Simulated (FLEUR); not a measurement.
**HoClO: which magnetic order is lowest**

Does HoClO prefer parallel or opposed moments?

Main program and level: FLEUR MaX-R8.1; PBE with U = 6 eV on Ho f; all-electron FLAPW, Dirac cores, scalar-relativistic bands.

Most raw output is cut from this account.

### 1. The structure

The structure is tetragonal, space group P4/nmm (No. 129). The conventional cell has a = 3.893 Å, b = 3.893 Å, c = 6.602 Å, α = 90.00°, β = 90.00°, γ = 90.00°. Nearest to Ho lie 4 O at 2.25 Å and 6 Cl at 3.04 to 3.57 Å and 4 Ho at 3.55 Å. Cl has 6 Ho at 3.04 to 3.57 Å and 4 O at 3.12 Å nearest. Nearest to O lie 4 Ho at 2.25 Å. Farther neighbours and most contacts between anions are not listed.

Structure file:

```
Ho Cl O
1.0
     3.89300    0.00000    0.00000
     0.00000    3.89300    0.00000
     0.00000    0.00000    6.60200
Ho Cl O
2 2 2
Direct
  0.00000 0.50000 0.17000
  0.50000 0.00000 0.83000
  0.00000 0.50000 0.63000
  0.50000 0.00000 0.37000
  0.00000 0.00000 0.00000
  0.50000 0.50000 0.00000
```

### 2. Run 1 (ferro ++)

The parallel start is the test of whether parallel moments hold. The U counters the self-interaction that shrinks the moments of a localised shell.

The file n_mmp_mat seeds the f occupations with whole cubic orbitals by Hund's first rule, so that the U acts from the first pass. inpgen writes inp.xml from crystal.txt; cutoffs, mixing, functional, smearing and local orbitals are then set in the file. The k list default-1 (kpts.xml, not shown) is a Γ-centred 6×6×6 mesh; where the ranks do not divide the number of points, some are split in two of half the weight.

Contents of inp.xml:

```
<?xml version="1.0" encoding="UTF-8" standalone="no"?>
<fleurInput fleurInputVersion="0.39">
   <comment>
      HoClO
   </comment>
   <calculationSetup>
      <cutoffs Kmax="4.03" Gmax="12.1" GmaxXC="12.1" numbands="0"/>
      <scfLoop itmax="130" minDistance="0.0001" maxIterBroyd="15" imix="Anderson" alpha="0.05" precondParam="0.0" spinf="2.0" sdNocoIR="T"/>
      <coreElectrons ctail="T" frcor="F" kcrel="0" coretail_lmax="0"/>
      <xcFunctional name="pbe" relativisticCorrections="F"/>
      <magnetism jspins="2"/>
      <soc l_soc="F" theta="0.0" phi="0.0" spav="F"/>
      <expertModes spex="0" secvar="F"/>
      <geometryOptimization l_f="F" forcealpha="1.0" forcemix="BFGS" epsdisp="0.00001" epsforce="0.00001"/>
      <ldaU l_linMix="F" mixParam="0.05" spinf="1.0"/>
   </calculationSetup>
   <cell>
      <bzIntegration valenceElectrons="68.0" mode="hist" fermiSmearingEnergy="0.00293995">
         <kPointListSelection listName="default-1"/>
         <xi:include xmlns:xi="http://www.w3.org/2001/XInclude" href="kpts.xml"> </xi:include>
      </bzIntegration>
      <xi:include xmlns:xi="http://www.w3.org/2001/XInclude" href="sym.xml"> </xi:include>
      <bulkLattice scale="1.0">
         <bravaisMatrix>
            <row-1>    7.3567038030677994     0.0000000000000000     0.0000000000000000</row-1>
            <row-2>    0.0000000000000000     7.3567038030677994     0.0000000000000000</row-2>
            <row-3>    0.0000000000000000     0.0000000000000000    12.4759718746092005</row-3>
         </bravaisMatrix>
      </bulkLattice>
   </cell>
   <atomSpecies>
      <species name="Holmium (H4.001" element="Ho" atomicNumber="67">
         <mtSphere radius="2.64" gridPoints="873" logIncrement="0.015"/>
         <atomicCutoffs lmax="10" lnonsphr="8"/>
         <electronConfig flipSpins="F">
            <coreConfig>(1s1/2) (2s1/2) (2p1/2) (2p3/2) (3s1/2) (3p1/2) (3p3/2) (4s1/2) (3d3/2) (3d5/2) (4p1/2) (4p3/2) (4d3/2) (4d5/2)</coreConfig>
            <valenceConfig>(5s1/2) (5p1/2) (5p3/2) (6s1/2) (4f5/2) (4f7/2)</valenceConfig>
            <stateOccupation state="(4f5/2)" spinUp="3.0" spinDown="1.7142857142857"/>
            <stateOccupation state="(4f7/2)" spinUp="4.0" spinDown="2.2857142857143"/>
         </electronConfig>
         <energyParameters s="6" p="6" d="5" f="4"/>
         <ldaU l="3" U="6.0" J="0.0" l_amf="F"/>
         <lo type="SCLO" l="0" n="5" eDeriv="0"/>
         <lo type="SCLO" l="1" n="5" eDeriv="0"/>
      </species>
      <species name="Chlorine (Cl)" element="Cl" atomicNumber="17">
         <mtSphere radius="2.8" gridPoints="925" logIncrement="0.013"/>
         <atomicCutoffs lmax="10" lnonsphr="8"/>
         <electronConfig flipSpins="F">
            <coreConfig>(1s1/2) (2s1/2) (2p1/2) (2p3/2)</coreConfig>
            <valenceConfig>(3s1/2) (3p1/2) (3p3/2)</valenceConfig>
            <stateOccupation state="(3p1/2)" spinUp="0.833333" spinDown="0.833333"/>
            <stateOccupation state="(3p3/2)" spinUp="1.666667" spinDown="1.666667"/>
         </electronConfig>
         <energyParameters s="3" p="3" d="3" f="4"/>
      </species>
      <species name="Oxygen (O)" element="O" atomicNumber="8">
         <mtSphere radius="1.49" gridPoints="493" logIncrement="0.021"/>
         <atomicCutoffs lmax="6" lnonsphr="4"/>
         <electronConfig flipSpins="F">
            <coreConfig>(1s1/2)</coreConfig>
            <valenceConfig>(2s1/2) (2p1/2) (2p3/2)</valenceConfig>
            <stateOccupation state="(2p1/2)" spinUp="0.666667" spinDown="0.666667"/>
            <stateOccupation state="(2p3/2)" spinUp="1.333333" spinDown="1.333333"/>
         </electronConfig>
         <energyParameters s="2" p="2" d="3" f="4"/>
      </species>
   </atomSpecies>
   <atomGroups>
      <atomGroup species="Holmium (H4.001">
         <relPos label="                   1">-1.000/4.000 1.000/4.000 .1700000000</relPos>
         <relPos label="                   2">1.000/4.000 -1.000/4.000 -.1700000000</relPos>
         <force calculate="T" relaxXYZ="TTT"/>
      </atomGroup>
      <atomGroup species="Chlorine (Cl)">
         <relPos label="                   3">-1.000/4.000 1.000/4.000 -.3700000000</relPos>
         <relPos label="                   4">1.000/4.000 -1.000/4.000 .3700000000</relPos>
         <force calculate="T" relaxXYZ="TTT"/>
      </atomGroup>
      <atomGroup species="Oxygen (O)">
         <relPos label="                   5">-1.000/4.000 -1.000/4.000 .0000000000</relPos>
         <relPos label="                   6">1.000/4.000 1.000/4.000 .0000000000</relPos>
         <force calculate="T" relaxXYZ="TTT"/>
      </atomGroup>
   </atomGroups>
   <output dos="F" band="F" slice="F">
      <bandDOS minEnergy="-.5*Htr" maxEnergy="0.5*Htr" sigma="0.015" storeEVData="T"/>
      <plotting iplot="0" polar="F">
         <plot TwoD="T" vec1="  1.0  0.0  0.0" vec2="  0.0  1.0  0.0" vec3="  0.0  0.0  1.0" zero="  0.0  0.0  0.0" file="plot"/>
      </plotting>
      <moessbauerParams electricFieldGradient="F" isomerShift="F" coreHyperfine="F" valenceHyperfine="F"/>
   </output>
</fleurInput>
```

Contents of crystal.txt:

```
HoClO
&input film=F cartesian=F /
3.89300000000  0.00000000000  0.00000000000
0.00000000000  3.89300000000  0.00000000000
0.00000000000  0.00000000000  6.60200000000
1.8897261246
1.0 1.0 1.0

6
67 0.00000000000  0.50000000000  0.17000000000 : 4.001
67 0.50000000000  0.00000000000  0.83000000000 : 4.001
17 0.00000000000  0.50000000000  0.63000000000
17 0.50000000000  0.00000000000  0.37000000000
8 0.00000000000  0.00000000000  0.00000000000
8 0.50000000000  0.50000000000  0.00000000000

&kpt div1=6 div2=6 div3=6 gamma=T /
```

Run with:

```bash
$ OMP_NUM_THREADS=1 inpgen -f crystal.txt > inpgen.log  # inp.xml is then edited as shown
$ OMP_NUM_THREADS=1 mpirun -n 4 fleur_MPI > fleur.log
```

It took 91 s on 4 MPI ranks of Intel Xeon 6975P-C (Granite Rapids), shared host; peak memory 0.43 GiB.

Spin moment in the muffin-tin sphere by atom:

```tsv
atom	spin moment in the muffin-tin sphere (μB)
Ho1	4.00
Ho2	4.00
Cl3	0.00
Cl4	0.00
O5	-0.01
O6	-0.01
```

Read from the output:

```yaml
free_energy: -716505.7339 eV
program_s_band_gap_on_this_mesh_in_a_metal_only_a_level_spacing: 3.782 eV
magnetization: 8 μB
final_state: ferromagnetic
```

After 24 cycles the largest moment stands at 4.00 μB.

### 3. Run 2 (antiferro +-)

Another pattern of signs weighs the neighbour shells otherwise.

Changes to inp.xml since step 2:

```diff
@@ -45,2 +45,16 @@
       </species>
+      <species name="Holmium (H-4.001" element="Ho" atomicNumber="67">
+         <mtSphere radius="2.64" gridPoints="873" logIncrement="0.015"/>
+         <atomicCutoffs lmax="10" lnonsphr="8"/>
+         <electronConfig flipSpins="F">
+            <coreConfig>(1s1/2) (2s1/2) (2p1/2) (2p3/2) (3s1/2) (3p1/2) (3p3/2) (4s1/2) (3d3/2) (3d5/2) (4p1/2) (4p3/2) (4d3/2) (4d5/2)</coreConfig>
+            <valenceConfig>(5s1/2) (5p1/2) (5p3/2) (6s1/2) (4f5/2) (4f7/2)</valenceConfig>
+            <stateOccupation state="(4f5/2)" spinUp="1.7142857142857" spinDown="3.0"/>
+            <stateOccupation state="(4f7/2)" spinUp="2.2857142857143" spinDown="4.0"/>
+         </electronConfig>
+         <energyParameters s="6" p="6" d="5" f="4"/>
+         <ldaU l="3" U="6.0" J="0.0" l_amf="F"/>
+         <lo type="SCLO" l="0" n="5" eDeriv="0"/>
+         <lo type="SCLO" l="1" n="5" eDeriv="0"/>
+      </species>
       <species name="Chlorine (Cl)" element="Cl" atomicNumber="17">
@@ -70,4 +84,7 @@
       <atomGroup species="Holmium (H4.001">
-         <relPos label="                   1">-1.000/4.000 1.000/4.000 .1700000000</relPos>
-         <relPos label="                   2">1.000/4.000 -1.000/4.000 -.1700000000</relPos>
+         <relPos label="                   1">.0000000000 1.000/2.000 .1700000000</relPos>
+         <force calculate="T" relaxXYZ="TTT"/>
+      </atomGroup>
+      <atomGroup species="Holmium (H-4.001">
+         <relPos label="                   2">1.000/2.000 .0000000000 -.1700000000</relPos>
          <force calculate="T" relaxXYZ="TTT"/>
@@ -75,4 +92,7 @@
       <atomGroup species="Chlorine (Cl)">
-         <relPos label="                   3">-1.000/4.000 1.000/4.000 -.3700000000</relPos>
-         <relPos label="                   4">1.000/4.000 -1.000/4.000 .3700000000</relPos>
+         <relPos label="                   3">.0000000000 1.000/2.000 -.3700000000</relPos>
+         <force calculate="T" relaxXYZ="TTT"/>
+      </atomGroup>
+      <atomGroup species="Chlorine (Cl)">
+         <relPos label="                   4">1.000/2.000 .0000000000 .3700000000</relPos>
          <force calculate="T" relaxXYZ="TTT"/>
@@ -80,4 +100,4 @@
       <atomGroup species="Oxygen (O)">
-         <relPos label="                   5">-1.000/4.000 -1.000/4.000 .0000000000</relPos>
-         <relPos label="                   6">1.000/4.000 1.000/4.000 .0000000000</relPos>
+         <relPos label="                   5">.0000000000 .0000000000 .0000000000</relPos>
+         <relPos label="                   6">1.000/2.000 1.000/2.000 .0000000000</relPos>
          <force calculate="T" relaxXYZ="TTT"/>
```

Changes to crystal.txt since step 2:

```diff
@@ -10,3 +10,3 @@
 67 0.00000000000  0.50000000000  0.17000000000 : 4.001
-67 0.50000000000  0.00000000000  0.83000000000 : 4.001
+67 0.50000000000  0.00000000000  0.83000000000 : -4.001
 17 0.00000000000  0.50000000000  0.63000000000
```

Elapsed: 3.1 min, on 4 MPI ranks; peak memory 0.56 GiB; 12 min of CPU time.

Spin moment in the muffin-tin sphere by atom:

```tsv
atom	spin moment in the muffin-tin sphere (μB)
Ho1	4.00
Ho2	-4.00
Cl3	0.00
Cl4	0.00
O5	0.00
O6	0.00
```

Read from the output:

| Item | Value |
| --- | --- |
| free energy | -716505.7345 eV |
| program's band gap on this mesh (in a metal only a level spacing) | 3.838 eV |
| magnetization | 0 μB |
| final state | antiferromagnetic |

It lies 0.293 meV a seeded atom under the first start, and its largest moment is 4.00 μB against 4.00 μB.

### 4. A faulty input

A slip in the input shows what the program catches and what it lets pass.

Changes to inp.xml since step 2:

```diff
@@ -7,3 +7,3 @@
       <cutoffs Kmax="4.03" Gmax="12.1" GmaxXC="12.1" numbands="0"/>
-      <scfLoop itmax="130" minDistance="0.0001" maxIterBroyd="15" imix="Anderson" alpha="0.05" precondParam="0.0" spinf="2.0" sdNocoIR="T"/>
+      <scfLoop itmax="2" minDistance="0.0001" maxIterBroyd="15" imix="Anderson" alpha="0.05" precondParam="0.0" spinf="2.0" sdNocoIR="T"/>
       <coreElectrons ctail="T" frcor="F" kcrel="0" coretail_lmax="0"/>
```

crystal.txt is that of step 2.

Elapsed: 9.8 s, on 4 MPI ranks; peak memory 0.41 GiB.

The run stopped without converging, so none of its numbers is a property of the system.

The fault in the input: too few SCF iterations.

The limit on cycles came before convergence; raising itmax mends this.

### 5. Energies of the orders

Free energies are divided by the number of seeded atoms.

Orders:

```tsv
start	final state	typed order kept	energy over the lowest (meV a seeded atom)	largest sphere moment (μB)	net moment (μB a primitive cell)	mesh matched	CPU time (s)
ferro ++	ferromagnetic	yes	0.293	3.995	8	yes	364.8
antiferro +-	antiferromagnetic	yes	0	3.996	0	yes	731.9
```

### 6. Spin–orbit coupling, moments along [001]

Spin–orbit coupling ties the spins to the lattice and lets orbital moments form.

A new self-consistent run of the start antiferro +-, with the moments along z. Here n_mmp_mat seeds f states of whole m by Hund's three rules.

Changes to inp.xml since step 2:

```diff
@@ -6,3 +6,3 @@
    <calculationSetup>
-      <cutoffs Kmax="4.03" Gmax="12.1" GmaxXC="12.1" numbands="0"/>
+      <cutoffs Kmax="4.03" Gmax="12.1" GmaxXC="12.1" numbands="188"/>
       <scfLoop itmax="130" minDistance="0.0001" maxIterBroyd="15" imix="Anderson" alpha="0.05" precondParam="0.0" spinf="2.0" sdNocoIR="T"/>
@@ -11,3 +11,3 @@
       <magnetism jspins="2"/>
-      <soc l_soc="F" theta="0.0" phi="0.0" spav="F"/>
+      <soc l_soc="T" theta="0.0" phi="0.0" spav="F"/>
       <expertModes spex="0" secvar="F"/>
@@ -45,2 +45,16 @@
       </species>
+      <species name="Holmium (H-4.001" element="Ho" atomicNumber="67">
+         <mtSphere radius="2.64" gridPoints="873" logIncrement="0.015"/>
+         <atomicCutoffs lmax="10" lnonsphr="8"/>
+         <electronConfig flipSpins="F">
+            <coreConfig>(1s1/2) (2s1/2) (2p1/2) (2p3/2) (3s1/2) (3p1/2) (3p3/2) (4s1/2) (3d3/2) (3d5/2) (4p1/2) (4p3/2) (4d3/2) (4d5/2)</coreConfig>
+            <valenceConfig>(5s1/2) (5p1/2) (5p3/2) (6s1/2) (4f5/2) (4f7/2)</valenceConfig>
+            <stateOccupation state="(4f5/2)" spinUp="1.7142857142857" spinDown="3.0"/>
+            <stateOccupation state="(4f7/2)" spinUp="2.2857142857143" spinDown="4.0"/>
+         </electronConfig>
+         <energyParameters s="6" p="6" d="5" f="4"/>
+         <ldaU l="3" U="6.0" J="0.0" l_amf="F"/>
+         <lo type="SCLO" l="0" n="5" eDeriv="0"/>
+         <lo type="SCLO" l="1" n="5" eDeriv="0"/>
+      </species>
       <species name="Chlorine (Cl)" element="Cl" atomicNumber="17">
@@ -70,4 +84,7 @@
       <atomGroup species="Holmium (H4.001">
-         <relPos label="                   1">-1.000/4.000 1.000/4.000 .1700000000</relPos>
-         <relPos label="                   2">1.000/4.000 -1.000/4.000 -.1700000000</relPos>
+         <relPos label="                   1">.0000000000 1.000/2.000 .1700000000</relPos>
+         <force calculate="T" relaxXYZ="TTT"/>
+      </atomGroup>
+      <atomGroup species="Holmium (H-4.001">
+         <relPos label="                   2">1.000/2.000 .0000000000 -.1700000000</relPos>
          <force calculate="T" relaxXYZ="TTT"/>
@@ -75,4 +92,7 @@
       <atomGroup species="Chlorine (Cl)">
-         <relPos label="                   3">-1.000/4.000 1.000/4.000 -.3700000000</relPos>
-         <relPos label="                   4">1.000/4.000 -1.000/4.000 .3700000000</relPos>
+         <relPos label="                   3">.0000000000 1.000/2.000 -.3700000000</relPos>
+         <force calculate="T" relaxXYZ="TTT"/>
+      </atomGroup>
+      <atomGroup species="Chlorine (Cl)">
+         <relPos label="                   4">1.000/2.000 .0000000000 .3700000000</relPos>
          <force calculate="T" relaxXYZ="TTT"/>
@@ -80,4 +100,4 @@
       <atomGroup species="Oxygen (O)">
-         <relPos label="                   5">-1.000/4.000 -1.000/4.000 .0000000000</relPos>
-         <relPos label="                   6">1.000/4.000 1.000/4.000 .0000000000</relPos>
+         <relPos label="                   5">.0000000000 .0000000000 .0000000000</relPos>
+         <relPos label="                   6">1.000/2.000 1.000/2.000 .0000000000</relPos>
          <force calculate="T" relaxXYZ="TTT"/>
```

Changes to crystal.txt since step 2:

```diff
@@ -10,3 +10,3 @@
 67 0.00000000000  0.50000000000  0.17000000000 : 4.001
-67 0.50000000000  0.00000000000  0.83000000000 : 4.001
+67 0.50000000000  0.00000000000  0.83000000000 : -4.001
 17 0.00000000000  0.50000000000  0.63000000000
@@ -16,2 +16,3 @@
 
+&soc 0.0000000 0.0000000 /
 &kpt div1=6 div2=6 div3=6 gamma=T /
```

Wall time 22 min (4 MPI ranks); peak memory 1.2 GiB.

The run was cut off at its time limit.

After 48 cycles the density distance stands at 0.073 me/bohr³, above the threshold of 0.0001.

### 7. Outcome

| Property | Result |
| --- | --- |
| lowest state found | antiferromagnetic (typed antiferro +-) |
| largest site spin moment | 4.00 μB |
| next finished state | ferromagnetic, 0.293 meV a seeded atom higher |

In words: The lowest state found is antiferromagnetic, reached from the start antiferro +-, with moments up to 4.00 μB. The two lowest states lie so close that the mesh, the functional or spin–orbit coupling could swap them. The self-consistent run with spin–orbit coupling gave no result. This is the lowest of 2 finished starts, no proof of the ground state. Open f shells have many stationary orbital fillings, so the state need not be the lowest, and spin-only moments miss the orbital part.

[Logs and program files are shortened in this print: banners, set-up blocks, solver, clock and traceback lines can be left out without a mark of their own.]

[Logs are printed without paths, hosts, clocks, repeated set-up lines and the standing remarks that a program may print on its own settings, such as how far it seeks lower states.]

[Hosts, paths, dates, database ids (printed as entryN), source tags and the programs' standing remarks are cut or masked in the printed files.]

[Where a cell is said to come from a database of computed structures, the database is the Materials Project.]
